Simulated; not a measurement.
## Formation energy and levels of the complex V_O-V_Sn in SnO2 (P4_2/mnm)

Wanted: the transition levels of a complex in SnO2 (P4_2/mnm), from a cell of 72 host atoms with 1 O and 1 Sn taken out.

Main program and level: unnamed code; place-levels on r2SCAN runs: charge-transition levels and formation energies with image-charge correction and potential alignment at the atomic sites; PAW set soft_1.

**Measured values to reproduce.**

“Tunable Transparent Conductors Based on SnO2: Theoretical and Experimental Studies of Codoping” (2024, pmc:11656248) quotes from earlier work for SnO2, rutile (undoped SnO2, value from earlier experiment): band gap (band gap of undoped SnO2, quoted experimental value) about 3.6 eV [Literature value quoted in passing in the theory part as a benchmark; sample form …].

## (1) The structure

The cell holds 70 atoms: 23 Sn and 47 O. Its edges and angles: a = 9.516 Å, b = 9.516 Å, c = 9.602 Å, α = 90.0°, β = 90.0°, γ = 90.0°. It derives from SnO2 (space group P4_2/mnm). Nearest the centre at fractional (0.326, 0.674, 0.500): O28 at 2.31 Å, O27 at 2.31 Å, O34 at 2.31 Å, O33 at 2.31 Å, Sn60 at 2.83 Å, Sn66 at 2.83 Å, O26 at 3.09 Å, O22 at 3.36 Å.

Coordinates:

```xyz
70
Lattice="9.5155 0.0000 0.0000 0.0000 9.5155 0.0000 0.0000 0.0000 9.6020" Properties=species:S:1:pos:R:3 pbc="T T T"
Sn    2.3789    2.3789    1.6003
Sn    0.0000    0.0000    0.0000
O     0.9233    3.8345    1.6003
O     3.8345    0.9233    1.6003
O     1.4556    1.4556    0.0000
O     3.3022    3.3022    0.0000
Sn    2.3789    2.3789    4.8010
Sn    0.0000    0.0000    3.2007
O     0.9233    3.8345    4.8010
O     3.8345    0.9233    4.8010
O     1.4556    1.4556    3.2007
O     3.3022    3.3022    3.2007
Sn    2.3789    2.3789    8.0017
Sn    0.0000    0.0000    6.4014
O     0.9233    3.8345    8.0017
O     3.8345    0.9233    8.0017
O     1.4556    1.4556    6.4014
O     3.3022    3.3022    6.4014
Sn    2.3789    7.1366    1.6003
Sn    0.0000    4.7578    0.0000
O     0.9233    8.5922    1.6003
O     3.8345    5.6810    1.6003
O     1.4556    6.2134    0.0000
O     3.3022    8.0599    0.0000
Sn    0.0000    4.7578    3.2007
O     0.9233    8.5922    4.8010
O     1.4556    6.2134    3.2007
O     3.3022    8.0599    3.2007
Sn    2.3789    7.1366    8.0017
Sn    0.0000    4.7578    6.4014
O     0.9233    8.5922    8.0017
O     3.8345    5.6810    8.0017
O     1.4556    6.2134    6.4014
O     3.3022    8.0599    6.4014
Sn    7.1366    2.3789    1.6003
Sn    4.7578    0.0000    0.0000
O     5.6810    3.8345    1.6003
O     8.5922    0.9233    1.6003
O     6.2134    1.4556    0.0000
O     8.0599    3.3022    0.0000
Sn    7.1366    2.3789    4.8010
Sn    4.7578    0.0000    3.2007
O     5.6810    3.8345    4.8010
O     8.5922    0.9233    4.8010
O     6.2134    1.4556    3.2007
O     8.0599    3.3022    3.2007
Sn    7.1366    2.3789    8.0017
Sn    4.7578    0.0000    6.4014
O     5.6810    3.8345    8.0017
O     8.5922    0.9233    8.0017
O     6.2134    1.4556    6.4014
O     8.0599    3.3022    6.4014
Sn    7.1366    7.1366    1.6003
Sn    4.7578    4.7578    0.0000
O     5.6810    8.5922    1.6003
O     8.5922    5.6810    1.6003
O     6.2134    6.2134    0.0000
O     8.0599    8.0599    0.0000
Sn    7.1366    7.1366    4.8010
Sn    4.7578    4.7578    3.2007
O     5.6810    8.5922    4.8010
O     8.5922    5.6810    4.8010
O     6.2134    6.2134    3.2007
O     8.0599    8.0599    3.2007
Sn    7.1366    7.1366    8.0017
Sn    4.7578    4.7578    6.4014
O     5.6810    8.5922    8.0017
O     8.5922    5.6810    8.0017
O     6.2134    6.2134    6.4014
O     8.0599    8.0599    6.4014
```

The host's dielectric constants go in as inputs: (4.60, 4.60, 4.91) for the electrons alone, (13.48, 13.48, 10.42) with the ions, from a response run on this crystal (DFPT, PBEsol) at that run's own cell.

The cell's shortest repeat is 9.5 Å.

## (2) Charge states

A transition level is the Fermi level at which two charge states cost the same, so each charge needs its own total energy, at its own relaxed structure.

Each atom starts 0.05 Å or so off its site in a random direction: a symmetric start keeps its symmetry, and would miss off-centre moves and Jahn–Teller distortions. Forces are taken at one point at (¼, ¼, ¼). The cell holds 3 electrons more than the neutral one, with a uniform background that keeps it neutral on the whole. The electron count is odd, so at least one spin is unpaired; this run locks the moment at 1 μB.

The sampling was tested on the host first: at the k-points planned (1x1x1 shifted 0.25 0.25 0.25) its energy lies 0.000 eV an atom from the dense-mesh value, under the bound of 0.02 eV set for this test; that bounds the host's error, not the defect's.

One of the inputs; charge, spin and start change from state to state.

The input, qm3_M1.relax/input.yaml:

```yaml
crystal:
  lattice:
    - [4.75775154, 0.0, 0.0]
    - [0.0, 4.75775154, 0.0]
    - [0.0, 0.0, 3.20068146]
  atoms:
    - { symbol: Sn, position: [0.5, 0.5, 0.5] }
    - { symbol: Sn, position: [0.0, 0.0, 0.0] }
    - { symbol: O, position: [0.19405723, 0.80594277, 0.5] }
    - { symbol: O, position: [0.80594277, 0.19405723, 0.5] }
    - { symbol: O, position: [0.30594277, 0.30594277, 0.0] }
    - { symbol: O, position: [0.69405723, 0.69405723, 0.0] }
  supercell: [2, 2, 3]
  defects: [{ vacancy: 27 }, { vacancy: 24 }]
total_charge: -3
basis:
  ecutwfc: 500
  xc_grid: 2
hamiltonian:
  xc: r2scan
  pseudopotentials: { kind: paw, paw: { folder: soft_1 } }
kpoints:
  mp_grid: { grid: [1, 1, 1], shift: [0.25, 0.25, 0.25] }
magnetization:
  spin_polarized: true
  initial_magnetization: 1
  spin_locking: { lock_magnetization: hard }
scf:
  occupations: { method: fixed }
  max_iter: 100
output:
  forces: true
  charged_corrections:
    epsilon: [4.6, 4.6, 4.91]
    static_epsilon: [13.48, 13.48, 10.42]
    defect_position: [0.326486, 0.673514, 0.5]
relax:
  f_tol: 0.02
  max_steps: 80
  random_displacement: { amplitude: 0.05, seed: 4219 }
checkpoint:
  write: "../qm3_M1.relax.run"
  compress: false
  write_wavefunctions: true
  write_every: 100000
```

Launch:

```
$ dft run input.yaml --threads 4 --pin off --max-ram 15073MiB --backend cpu --events-out ev --progress --plain --runs-dir out
```

Defect states can disperse in a cell of this size, so the energy is taken again at a 2×2×2 shifted mesh, on the relaxed structure.

The run of this state that the levels use, under r2SCAN:

The input, qm3_M1.point/input.yaml:

```yaml
crystal:
  checkpoint: "../qm3_M1.relax.run"
  host: checkpoint
total_charge: -3
basis:
  ecutwfc: 500
  xc_grid: 2
hamiltonian:
  xc: r2scan
  pseudopotentials: { kind: paw, paw: { folder: soft_1 } }
kpoints:
  mp_grid: { grid: [2, 2, 2], shift: [0.5, 0.5, 0.5] }
magnetization:
  spin_polarized: true
  initial_magnetization: 1
  spin_locking: { lock_magnetization: hard }
scf:
  occupations: { method: fermi_dirac, width: 0.01 }
  max_iter: 100
output:
  forces: true
  eigenvalues: true
  charged_corrections:
    epsilon: [4.6, 4.6, 4.91]
    static_epsilon: [13.48, 13.48, 10.42]
    defect_position: [0.326486, 0.673514, 0.5]
  eigenstates: { localisation: true }
  populations: true
  efg: {}
checkpoint:
  read: "../qm3_M1.relax.run"
  write: "../qm3_M1.point.run"
  compress: false
  write_wavefunctions: false
  write_every: 100000
```

Relaxations under r2SCAN at one point at (¼, ¼, ¼); times on 4 threads of Arm Neoverse V2, shared host:

| charge | moment (μB) | occupations | outcome | steps | largest displacement against the far atoms (Å) | time |
| --- | --- | --- | --- | --- | --- | --- |
| −3 | 1 | fixed | converged | 5 | 0.18 | 4.7 min |
| −2 | 0 | fixed | converged | 6 | 0.18 | 2.7 min |
| −2 | 2 | fixed | converged | 7 | 0.17 | 8.7 min |
| −1 | 1 | fixed | converged | 8 | 0.18 | 9.9 min |
| 0 | 0 | fixed | converged | 8 | 0.18 | 5.3 min |
| 0 | 2 | fixed | converged | 19 | 0.29 | 20 min |
| +1 | 1 | fixed | converged | 12 | 0.32 | 14 min |

Single points under r2SCAN at a 2×2×2 shifted mesh; times on 4 threads of Arm Neoverse V2, shared host:

| charge | moment (μB) | occupations | outcome | time |
| --- | --- | --- | --- | --- |
| −3 | 1 | fermi-dirac | converged | 5.1 min |
| −2 | 0 | fermi-dirac | converged | 2 min |
| −2 | 2 | fermi-dirac | converged | 8.6 min |
| −1 | 1 | fermi-dirac | converged | 6.4 min |
| 0 | 0 | fermi-dirac | converged | 3 min |
| 0 | 2 | fermi-dirac | converged | 5.8 min |
| +1 | 1 | fermi-dirac | converged | 5.7 min |

Distances (Å) from the ideal centre to the nearest atoms after relaxation with r2SCAN:

| charge | moment (μB) | 1. | 2. | 3. | 4. | 5. | 6. |
| --- | --- | --- | --- | --- | --- | --- | --- |
| −3 | 1 | O 2.39 | O 2.39 | O 2.39 | O 2.39 | Sn 2.82 | Sn 2.82 |
| −2 | 0 | O 2.39 | O 2.39 | O 2.39 | O 2.39 | Sn 2.98 | Sn 2.98 |
| −2 | 2 | O 2.38 | O 2.38 | O 2.38 | O 2.38 | Sn 2.82 | Sn 2.83 |
| −1 | 1 | O 2.37 | O 2.37 | O 2.37 | O 2.38 | Sn 2.99 | Sn 2.99 |
| 0 | 0 | O 2.38 | O 2.38 | O 2.38 | O 2.38 | Sn 3.01 | Sn 3.01 |
| 0 | 2 | O 2.33 | O 2.34 | O 2.35 | O 2.35 | Sn 2.99 | Sn 3.00 |
| +1 | 1 | O 2.33 | O 2.34 | O 2.35 | O 2.35 | Sn 3.00 | Sn 3.01 |

(Continued in part 2 of 2.)

[Logs are printed without paths, hosts, clocks, repeated set-up lines and the standing remarks that a program may print on its own settings, such as how far it seeks lower states.]

[Hosts, paths, dates, database ids (printed as entryN), source tags and the programs' standing remarks are cut or masked in the printed files.]

[Where a table of states has a column of steps, it counts the stored structures, which are thinned; the runs took as many ionic steps or more.]

[A defect's name tells the site on which it was built; relaxed atoms can leave that site.]

[For some hosts the program warned that the k-mesh of the response run may be too coarse for force constants and the static dielectric constant; such warnings are not shown here.]
